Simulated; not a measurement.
# Na3BrO (Pm-3m): V_Na (site 2), q = +1, part 2 of 2

Wanted: the geometry of V_Na (site 2) at charge +1 in Na3BrO (Pm-3m), and the states that it brings. We take a cell of 60 host atoms with 1 Na taken out.

Plane-wave PAW DFT, PBEsol; relaxation and single points of a defect supercell at fixed charge in a uniform background.

So far: The structure; Relaxation, PBEsol.

### 3. Levels and charges at this geometry

Level of this step: plane-wave PAW DFT, PBEsol; single point of a charged defect supercell on the structure relaxed with PBEsol.

The relaxed structure is kept and the sampling changed to a 2×2×2 shifted mesh. This run also reports how far each state near the gap is spread.

The sampling is now a 2×2×2 shifted mesh.

The input, qp1.point/input.yaml:

```yaml
crystal:
  checkpoint: "../qp1.relax_smeared.run"
  host: checkpoint
total_charge: 1
basis:
  ecutwfc: 420
  xc_grid: 2
hamiltonian:
  xc: pbesol
kpoints:
  mp_grid: { grid: [2, 2, 2], shift: [0.5, 0.5, 0.5] }
scf:
  occupations: { method: fermi_dirac, width: 0.01 }
  max_iter: 60
output:
  forces: true
  eigenvalues: true
  charged_corrections:
    epsilon: 3.26
    static_epsilon: 9.4
    defect_position: [0.666667, 0.416667, 0.5]
  eigenstates: { localisation: true }
  populations: true
  band_densities: [{ bands: [v1, v1] }, { bands: [c1, c1] }]
  write_density: true
  write_potential: true
  volumetric_format: npy
  elf: true
checkpoint:
  read: "../qp1.relax_smeared.run"
  write: "../qp1.point.run"
  compress: false
  write_wavefunctions: false
  write_every: 100000
```

Started as:

```bash
> dft run input.yaml --threads 4 --pin off --max-ram 7536MiB --backend cpu --events-out ev --progress --plain --runs-dir out
```

Numbers of over 12 decimals in the logs are rounded to 6 here.

The log of the run:

```text
[...]
crystal.checkpoint: the structure is that of <dir>, a `relax` run, at its step 4: its result, under pbesol at a charge of 1 e; 59 atoms read, 0 with a starting moment; crystal.structure_sha256 for this input is
[...]
Crystal: 59 atoms, lattice volume = 1124.429 Å³
Basis set: ecut = 420 eV, 22007 PW (Γ), exchange–correlation on 144×180×128 points (8 copies of the dense FFT grid, shifted against one another)
Bands: 294, of which v1, the nominal top of the filled ones, is band 235 counted from 1 (234 counted from 0)
Symmetry: 1 space group operations
[...]
k-points: 4 of 8 (time reversal used)
[...]
Stability of the state it starts from, as read at its close in the unpolarized treatment: not read negative (Ritz values of 1 − χ₀K, real part plus size of imaginary part, from 1.1 to 1.3, by its mixing steps under no symmetry)
[...]
iter 1 solved again at ethr=5.91e-5 eV; its pass at ethr=3.10e-3 eV (dr2=2.78e-1 eV) is discarded
[...]
SCF iter  17: F=-91276.007444 eV  HF=-91276.007444 eV  |F-HF|=3.32e-8  |Δ(HF+E_count)|=   1.28e-8  Δρ=2.53e-6  dr2=4.80e-8  ethr=2.13e-11  ⟨swp⟩=7.0  Hψ=5527  notcnv=0
SCF 1 converged in 17 iterations: F = -91276.007444 eV  dr2 = 4.80e-8
[...]
SCF converged after 17 iterations
Free energy (F): -91276.007444 eV
[...]
Internal energy: -91275.983302 eV  (E = F + TS)
E sigma→0 (E₀):  -91275.995373 eV
Entropy (-TS):   -0.024142 eV (-0.409 meV/atom)
Fermi energy:    3.105110 eV
[...]
--- Forces (eV/Å), atoms counted from 1 ---
  atom   1  Na     0.00430206    -0.00231211    -0.00154594
  atom   2  Na    -0.00289314    -0.00044439     0.00073730
  atom   3  Na    -0.00501045    -0.00250966     0.00258037
  [... 1 atom left out ...]
  atom   5  Na     0.00082465     0.00338953    -0.00289580
  [... 9 atoms left out ...]
  atom  15  O      0.00442380     0.00191332     0.00927933
  [... 2 atoms left out ...]
  atom  18  Na    -0.00380119     0.00076114    -0.00053500
  [... 1 atom left out ...]
  atom  20  Na     0.00109952     0.00541885     0.00390525
  [... 8 atoms left out ...]
  atom  29  O     -0.00326712     0.00041759    -0.00901171
  [... 1 atom left out ...]
  atom  31  Na     0.00294339    -0.00076059     0.00016911
  [... 3 atoms left out ...]
  atom  35  Na    -0.00064067    -0.00446580    -0.00261446
  [... 10 atoms left out ...]
  atom  46  Na     0.00679902     0.00189088    -0.00127417
  [... 3 atoms left out ...]
  atom  50  Na     0.00015527    -0.00494368     0.00180995
  [... 9 atoms left out ...]
  max |Σ_I F_I| component: 5.64e-5 eV/Å
--- Charged-cell corrections in eV (Makov–Payne, q = +1.000 e, ε = 3.260 of the electrons, 9.400 with the ions) ---
[...]
E_corr1          = +0.589695  (monopole, q²α_M/2εL)
  F Makov-Payne    = n/a  (the rows are of the electrons' constant alone; dft place-levels tells what screens the charge)
[...]
--- Band table (eV) ---
[...]
[... further k-points left out ...]
--- Löwdin populations: 59 sites ---
  site symbol       q [e]
     0     Na      8.3287
     1     Na      8.3278
     2     Na      8.3159
  [... 1 atom left out ...]
     4     Na      8.3169
  [... 9 atoms left out ...]
    14      O      7.1094
  [... 2 atoms left out ...]
    17     Na      8.3158
  [... 1 atom left out ...]
    19     Na      8.3170
  [... 8 atoms left out ...]
    28      O      7.1092
  [... 1 atom left out ...]
    30     Na      8.3158
  [... 3 atoms left out ...]
    34     Na      8.3170
  [... 10 atoms left out ...]
    45     Na      8.3158
  [... 3 atoms left out ...]
    49     Na      8.3169
  [... 9 atoms left out ...]
  spilling = 0.004122 (of n_electrons = 470.000000)
--- Band densities, each state counted as filled ---
  window                                       electrons  max residual (eV)  cut levels
  bands: [v1, v1]                               2.000000             1.8e-9           0
  bands: [c1, c1]                               2.000000             8.1e-9           0
```

Wall time 87 s (4 threads of Intel Xeon 6975P-C (Granite Rapids), shared host); peak memory 5.4 GiB.

Under PBEsol at a 2×2×2 shifted mesh the largest force component on this structure is 0.01 eV/Å.

States next to the filling edge at the first k-point, on the run's own zero (eigenstates.tsv). The participation number counts the atoms that a state is spread over, of 59; bands count from 0.

```tsv
spin	band	energy (eV)	occupation	participation	largest share on	share
both	230	3.019	2.00	16.0	O28	0.09
both	231	3.025	2.00	14.8	O27	0.12
both	232	3.037	2.00	15.3	O43	0.11
both	233	3.063	1.97	12.6	O15	0.15
both	234	3.088	1.70	16.7	O28	0.08
both	235	3.109	0.80	8.9	O29	0.22
both	236	6.232	0.00	56.8	Na33	0.02
both	237	6.784	0.00	56.7	Br11	0.02
both	238	7.194	0.00	55.9	Br10	0.02
both	239	7.480	0.00	52.8	Na51	0.03
both	240	7.895	0.00	54.4	Br11	0.03
```

Valence electrons by atom (Löwdin), nearest atoms first, with the excess over far atoms of the same element, which can also hold differences between inequivalent host sites (the log counts sites from 0):

```tsv
atom	distance from the centre (Å)	electrons	excess
O29	2.38	7.109	-0.098
O15	2.38	7.109	-0.098
Na50	3.04	8.317	-0.011
Na35	3.04	8.317	-0.011
Na46	3.04	8.316	-0.012
Na31	3.04	8.316	-0.012
Na18	3.04	8.316	-0.012
Na20	3.05	8.317	-0.011
```

Electrostatic potential energy in the bc plane at fractional x = 0.667, through the centre, with atoms of Na and Br and O within 0.45 Å of it. With pseudopotentials it is smooth inside the atoms' cores, unlike the true potential.

Ten even steps from '0' (-68 eV) to '9' (9 eV), each cell a mean:
```
999830016999972158999840006999972148
999973368999987789999974358999987789
999998899999999999999998889999999999
999999999999998899999999999999999999
999999999999985469999999999999986579
999999999999973259999999999999973259
999999999999985469999999999999984369
999999999999999899999999999999998799
999999999999999999999999999999999999
999986689999999999999987678999998899
999840148999999999999962016999985468
999710017999999999999840004899961038
999720027999999999999950005899972148
999863368999999999999985348999987789
999998899999999999999998889999999999
999999999999999999999999999999999999
999999999999997689999999999999996579
999999999999974359999999999999973259
999999999999974259999999999999984359
999999999999997689999999999999998799
999999999999999999999999999999999999
999986689999998899999987679999998899
999851037999985468999951027999985468
999720016999961038999830005899961038
```
Columns run along b (12.8 Å; values clipped at the 3rd and 97th percentile), rows up along c (9.1 Å). Atoms in or near the plane, at fractional coordinates: Na at (0.42, 0.00), Br at (0.16, 0.00), O at (0.42, 0.24), Br at (0.16, 0.50), O at (0.42, 0.76), Na at (0.92, 0.00), Br at (0.67, 0.00), O at (0.92, 0.25), Na at (0.92, 0.50), Br at (0.67, 0.50), O at (0.92, 0.75).

ELF in the bc plane at fractional x = 0.667, through the centre, with atoms of Na and Br and O within 0.45 Å of it. It is the smooth field of the valence electrons, not physical close to the nuclei.

Ten even steps from '0' (0.01) to '9' (0.87), each cell a mean:
```
038981169950056463017993049960055563
026998899730013420015999899840014430
003799998410111111102689998510111111
201367764102578876300257775201467776
510012221003798798520012221003699898
620000000004897489620000000003796589
510001100003798798510001100003798798
310145542001578886300135553102589987
102588986200245553101478987410244443
015899999610012210003899999730001100
038994599840000000016997469961036651
048950069851000000037992019971064364
038971179851000000027994039961055563
027998899730001100015899899850014430
003799998410123432002689998620111111
201367764101367765200257775201467775
510012221002689897410012221002699898
620000000004797599620000000003796589
510001100004797589620001100003798798
410135542002688887410135542102589987
102588986201345554201478987310244443
015899999610001100004899999730001100
027995489840036651016996479950036651
038970049950164364027981029961064364
```
Columns run along b (12.8 Å), rows up along c (9.1 Å). Atoms in or near the plane, at fractional coordinates: Na at (0.42, 0.00), Br at (0.16, 0.00), O at (0.42, 0.24), Br at (0.16, 0.50), O at (0.42, 0.76), Na at (0.92, 0.00), Br at (0.67, 0.00), O at (0.92, 0.25), Na at (0.92, 0.50), Br at (0.67, 0.50), O at (0.92, 0.75).

Valence density in the bc plane at fractional x = 0.667, through the centre, with atoms of Na and Br and O within 0.45 Å of it. It is the smooth field of the valence electrons, not physical close to the nuclei.

Ten steps, logarithmic in the rise over the least value, from '0' (0 e/Å³) to '9' (18 e/Å³), each cell a mean:
```
001343343200148962001243343210048972
001234432100014531000234443100014430
000122221000011210000122221100011110
000011110000123431000001110000123321
100000000000246753100000000000135652
100000000000257763100000000000257763
100000000000246653100000000000246763
000000000000123321000000000000124432
000112211000001110000011211000012211
001233332100000000000123332100012210
001344443100000000000234443210036751
002342243100000000001243134210159982
001343343100000000001244334210048972
001234432100000000000134443210014430
000122221000000000000112322100011110
000011110000012211000001110000123321
100000000000135542100000000000135652
100000000000247763100000000000257763
100000000000257763100000000000246763
000000000000135542100000000000134432
000112211000012221000011211000012211
001133332100012210000123332100012210
001244443100036751001234443210036751
001342243200159973001343134210159982
```
Columns run along b (12.8 Å), rows up along c (9.1 Å). Atoms in or near the plane, at fractional coordinates: Na at (0.42, 0.00), Br at (0.16, 0.00), O at (0.42, 0.24), Br at (0.16, 0.50), O at (0.42, 0.76), Na at (0.92, 0.00), Br at (0.67, 0.00), O at (0.92, 0.25), Na at (0.92, 0.50), Br at (0.67, 0.50), O at (0.92, 0.75).

### 4. Results

```
charge                                                                 : +1
total moment                                                           : none, the run has no spin polarisation
energy over the lowest state of this charge, uncorrected               : 0.15 eV
energy gained in the first finished relaxation of this state as set up : 0.71 eV, from the randomly displaced start
largest displacement from the ideal sites                              : 0.21 Å
atoms nearest to the centre                                            : O 2.38, O 2.38, Na 3.04, Na 3.04, Na 3.04, Na 3.04, Na 3.04, Na 3.05, Na 3.05, Na 3.05 Å
states at the filling edge                                             : filled in part
```

At charge +1 the cell relaxes by 0.71 eV from its start (a figure that depends in part on that start) in its first finished relaxation; after the last one (PBEsol) atoms stand up to 0.21 Å from the ideal sites. Another run of this charge, with another spin or start, lies 0.15 eV lower under PBEsol at a 2×2×2 shifted mesh, a margin that sampling or further relaxation can turn. The energy fell by 0.705 eV from the randomly displaced start; against the sites as typed, Na5 ends farthest off, by 0.21 Å, once the mean shift is taken out. Under PBEsol at a 2×2×2 shifted mesh, some levels at the filling edge are filled in part, under a smearing of 0.01 eV. Fixed occupations did not converge here, and a width of 0.01 eV did. Keep in mind: PBEsol makes the gap too small and tends to spread out bound carriers.

[Logs are printed without paths, hosts, clocks, repeated set-up lines and the standing remarks that a program may print on its own settings, such as how far it seeks lower states.]

[Hosts, paths, dates, database ids (printed as entryN), source tags and the programs' standing remarks are cut or masked in the printed files.]

[A defect's name tells the site on which it was built; relaxed atoms can leave that site.]

[For some hosts the program warned that the k-mesh of the response run may be too coarse for force constants and the static dielectric constant; such warnings are not shown here.]
